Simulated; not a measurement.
# Calculated records

```
! title: YCo3B2: parallel and opposed starts
! method: PBEsol; plane-wave spin-polarised DFT, collinear, default PAW files, self-consistent single point (and 1 further level or step)
! program: unnamed code
! settings of one run: cutoff 420 eV, 10×10×12 k-mesh, Fermi-Dirac occupations, smearing width 0.15 eV, search for lower states off, start orbitals atoms, PAW set soft 2
! cost: 2 runs, 37 s in all on 4 threads of Intel Xeon Platinum 8488C (Sapphire Rapids), shared host (the runs of this entry)
! notes: The program’s warnings: seeded moment not kept. Functional: PBEsol. The cell is a database entry; whether it is the phase that this substance takes at low temperature was not checked, so the results belong to this structure alone. The program’s own search for lower states was off in the run that this rests on.
! lowest state found: non-magnetic
! starts that kept a moment: 0 of 2
CELL_PARAMETERS angstrom
5.03300 0.00000 0.00000
-2.51650 4.35871 0.00000
0.00000 0.00000 3.03800
ATOMIC_POSITIONS crystal
Y 0.00000 0.00000 0.00000
Co 0.50000 0.00000 0.50000
Co 0.50000 0.50000 0.50000
Co 0.00000 0.50000 0.50000
B 0.33333 0.66667 0.00000
B 0.66667 0.33333 0.00000
```

[Logs and program files are shortened in this print: banners, set-up blocks, solver, clock and traceback lines can be left out without a mark of their own.]

[Logs are printed without paths, hosts, clocks, repeated set-up lines and the standing remarks that a program may print on its own settings, such as how far it seeks lower states.]

[Hosts, paths, dates, database ids (printed as entryN), source tags and the programs' standing remarks are cut or masked in the printed files.]

[Where a cell is said to come from a database of computed structures, the database is the Materials Project.]
